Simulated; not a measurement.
# The AlP/InP superlattice along [001]: levels across the interface, part 4 of 4

Aim: core levels and layer-resolved states across the AlP/InP superlattice along [001]. Spin–orbit coupling is left out of the bands unless a step names it.

DFT, LDA, plane-wave PAW, default files, scalar-relativistic.

So far, gap on the k-mesh (eV): step 3 (bands by layer) 0.794.

**5. An end member: InP (continued)**

The DOS has structure finer than the step of the table below, so its rows give means over 0.5 eV, whole bins alone (the curve runs from -15.9 to 5.08 eV). Peaks (eV: height): total -14.42: 27.4, -14.12: 80.7; P 3p -5.72: 3.24, -2.12: 2.46, 2.58: 1.10, 4.18: 1.24; In 5p -9.22: 0.905, -2.12: 0.984, 2.58: 1.33, 4.18: 2.33; P 3s -14.42: 1.41, -9.22: 2.04, 2.58: 0.591; In 5s -9.92: 0.359, -5.72: 2.95, 2.58: 1.04.

Table of DOS by E, zero at the valence-band maximum; means over each step; values in states/eV/cell:

```csv
E (eV),total,P 3p,In 5p,P 3s,In 5s,In 4d
-15.0,0,0,0,0,0,0
-14.5,11.7,0.0761,0.0695,0.354,0.0155,11.1
-14.0,28.3,0.172,0.0124,0.0158,0.00225,28.1
-13.5,0,0,0,0,0,0
-13.0,0,0,0,0,0,0
-12.5,0,0,0,0,0,0
-12.0,1.3e-4,0,0,7.0e-5,5.6e-5,0
-11.5,0.302,0.00567,0.0335,0.154,0.104,0.00390
-11.0,0.758,0.0242,0.144,0.369,0.196,0.0207
-10.5,1.21,0.0432,0.273,0.601,0.236,0.0487
-10.0,2.20,0.0642,0.516,1.19,0.309,0.116
-9.5,2.95,0.0496,0.763,1.75,0.203,0.179
-9.0,0.584,0.00323,0.162,0.367,0.0115,0.0375
-8.5,0,0,0,0,0,0
-8.0,0,0,0,0,0,0
-7.5,0,0,0,0,0,0
-7.0,0,0,0,0,0,0
-6.5,0,0,0,0,0,0
-6.0,1.30,0.608,0.0846,0.0281,0.568,0.00490
-5.5,3.22,1.48,0.281,0.160,1.26,0.0179
-5.0,1.20,0.553,0.115,0.126,0.392,0.0129
-4.5,0.753,0.351,0.0685,0.102,0.218,0.0102
-4.0,0.529,0.253,0.0499,0.0802,0.136,0.00791
-3.5,1.24,0.694,0.368,0.0622,0.0982,0.0116
-3.0,2.66,1.57,0.831,0.0807,0.138,0.0225
-2.5,3.09,1.97,0.905,0.0598,0.110,0.0260
-2.0,3.45,2.34,0.903,0.0602,0.0976,0.0341
-1.5,3.13,2.26,0.722,0.0352,0.0595,0.0370
-1.0,2.38,1.83,0.463,0.0166,0.0278,0.0334
-0.5,0.934,0.767,0.134,0.00458,0.00754,0.0160
0.0,0.109,0.0950,0.0106,1.8e-4,2.6e-4,0.00213
0.5,5.3e-4,4.4e-5,1.1e-5,2.0e-4,2.6e-4,0
1.0,0.0154,0.00352,9.2e-4,0.00460,0.00602,0
1.5,0.367,0.0587,0.0977,0.0882,0.105,0.00115
2.0,1.79,0.325,0.586,0.343,0.410,0.00610
2.5,3.71,0.881,1.11,0.507,0.846,0.0124
3.0,2.67,0.750,0.716,0.293,0.591,0.00794
3.5,1.80,0.512,0.607,0.126,0.319,0.00491
4.0,2.90,0.726,1.30,0.126,0.315,0.00709
4.5,3.28,0.775,1.63,0.0697,0.231,0.00736
```

From the valence-band maximum. The planar mean, electrostatic potential by z:

```csv
z (Å),"planar mean, electrostatic potential (eV)"
0.00,-4.56
0.14,-4.44
0.29,-4.08
0.43,-3.51
0.58,-2.86
0.72,-2.47
0.87,-2.59
1.01,-3.22
1.16,-4.03
1.30,-4.62
1.59,-4.62
1.73,-4.03
1.88,-3.22
2.02,-2.59
2.17,-2.47
2.31,-2.86
2.46,-3.51
2.60,-4.08
2.75,-4.44
2.89,-4.56
3.04,-4.44
3.18,-4.08
3.33,-3.51
3.47,-2.86
3.61,-2.47
3.76,-2.59
3.90,-3.22
4.05,-4.03
4.34,-4.83
4.48,-4.62
4.63,-4.03
4.77,-3.22
4.92,-2.59
5.06,-2.47
5.20,-2.86
5.35,-3.51
5.49,-4.08
5.64,-4.44
```

Recipe: projected DOS times atomic cross section and asymmetry factor (unpolarised light, 54.7° from the beam), occupied states only, Fermi edge at 20 K, a Lorentzian width of 0.2 eV growing by 0.03 eV per eV of binding energy, and a resolution of 0.6 eV. Curves are cut 10 eV under the photon energy, above any shell that the free atom's threshold puts out of reach, or at the lower edge of the window: 11.2 eV at 21.2 eV, 15.9 eV at 60 eV, 15.9 eV at 100 eV, 15.9 eV at 1486.7 eV and 15.9 eV at 5950 eV. Matrix elements of the solid and inelastic losses aren't modelled, nor non-dipole terms, which matter above 3 keV.

How the area divides among the shells (%):

```csv
shell,21.2 eV,60 eV,100 eV,1486.7 eV,5950 eV
In 5s,0.4,0.1,1.5,1.6,7.5
In 5p,28.1,0.1,0.7,1.2,3.8
In 4d,0.0,96.8,70.2,92.3,80.8
P 3s,4.3,0.8,7.2,3.1,6.8
P 3p,67.2,2.1,20.4,1.8,1.1
```

Cross sections used, in Mb an electron:

```csv
shell,21.2 eV,60 eV,100 eV,1486.7 eV,5950 eV
In 5s,0.0079,0.042,0.026,5.0e-4,3.6e-5
In 5p,0.37,0.018,0.0074,2.4e-4,1.1e-5
In 4d,-,3.0,0.13,0.0031,4.1e-5
P 3s,0.075,0.18,0.097,7.5e-4,2.4e-5
P 3p,0.40,0.17,0.10,1.6e-4,1.5e-6
```

**6. Summary of results**

| Item | Value |
| --- | --- |
| valence top of InP above that of AlP | +0.14 eV (mean potential over one period in the middle of each side, tied to the strained bulks) |
| gaps of the strained bulks | AlP 0.66 eV, InP 0.51 eV |

What this shows: The valence top of InP above that of AlP comes to +0.14 eV. Step by step: the mean potential in the middle of the AlP side and of the InP side, each less its bulk's mean potential counted from that bulk's valence top, puts the two valence tops at -0.01 and +0.12 eV on the superlattice's scale. A full set of core levels wasn't obtained in this session. At 21.2 eV the valence spectrum has its highest listed peaks within 10.8 eV at 1.9 eV (P 3p) and 5.5 eV (P 3p). At 1486.7 eV the valence spectrum has its highest listed peaks within 13 eV at 5.5 eV (mixed, In 5s leading) and 9.7 eV (P 3s), and the deeper In 4d line at 14.1 eV is higher still (without the spin–orbit splitting that a measurement shows). The shell named is the one with most of the intensity, cross sections included, not always the one with most states there. In the main run, from 1486.7 eV towards hard X-rays the P 3s share grows by 15 points, as its cross section falls more slowly with photon energy than those of the shells it gains on. Semilocal functionals put filled localised shells such as In 4d too near the top of the filled states. Spin–orbit coupling is left out, which matters for the heavy atoms here. The offset carries the semilocal error of both valence tops and lacks spin–orbit coupling, and each side is only a few planes thick. Semilocal gaps are too small as a rule.

Measured cost of this study's runs, whether or not they are used above (LDA, cutoff 420 eV), all on 3 threads of Intel Xeon at 2.80GHz (Skylake/Cascade Lake), shared host:

| run | formula | atoms | k-mesh | dense mesh | wall time |
| --- | --- | --- | --- | --- | --- |
| cell relaxation | AlInP2 | 16 | 6×6×2 | – | 87 s |
| SCF, states at listed k-points and DOS | AlInP2 | 16 | 6×6×2 | 10×10×2 | 1.7 min |
| SCF and DOS | AlP | 4 | 8×8×6 | 12×12×10 | 8 s |
| SCF and DOS | InP | 4 | 8×8×6 | 12×12×8 | 13 s |

[Logs are printed without paths, hosts, clocks, repeated set-up lines and the standing remarks that a program may print on its own settings, such as how far it seeks lower states.]

[Hosts, paths, dates, database ids (printed as entryN), source tags and the programs' standing remarks are cut or masked in the printed files.]

[Maps of the electrostatic potential energy from the program leave out the sawtooth potential of an applied field or a dipole correction, so their vacuum need not be flat; work functions include it.]
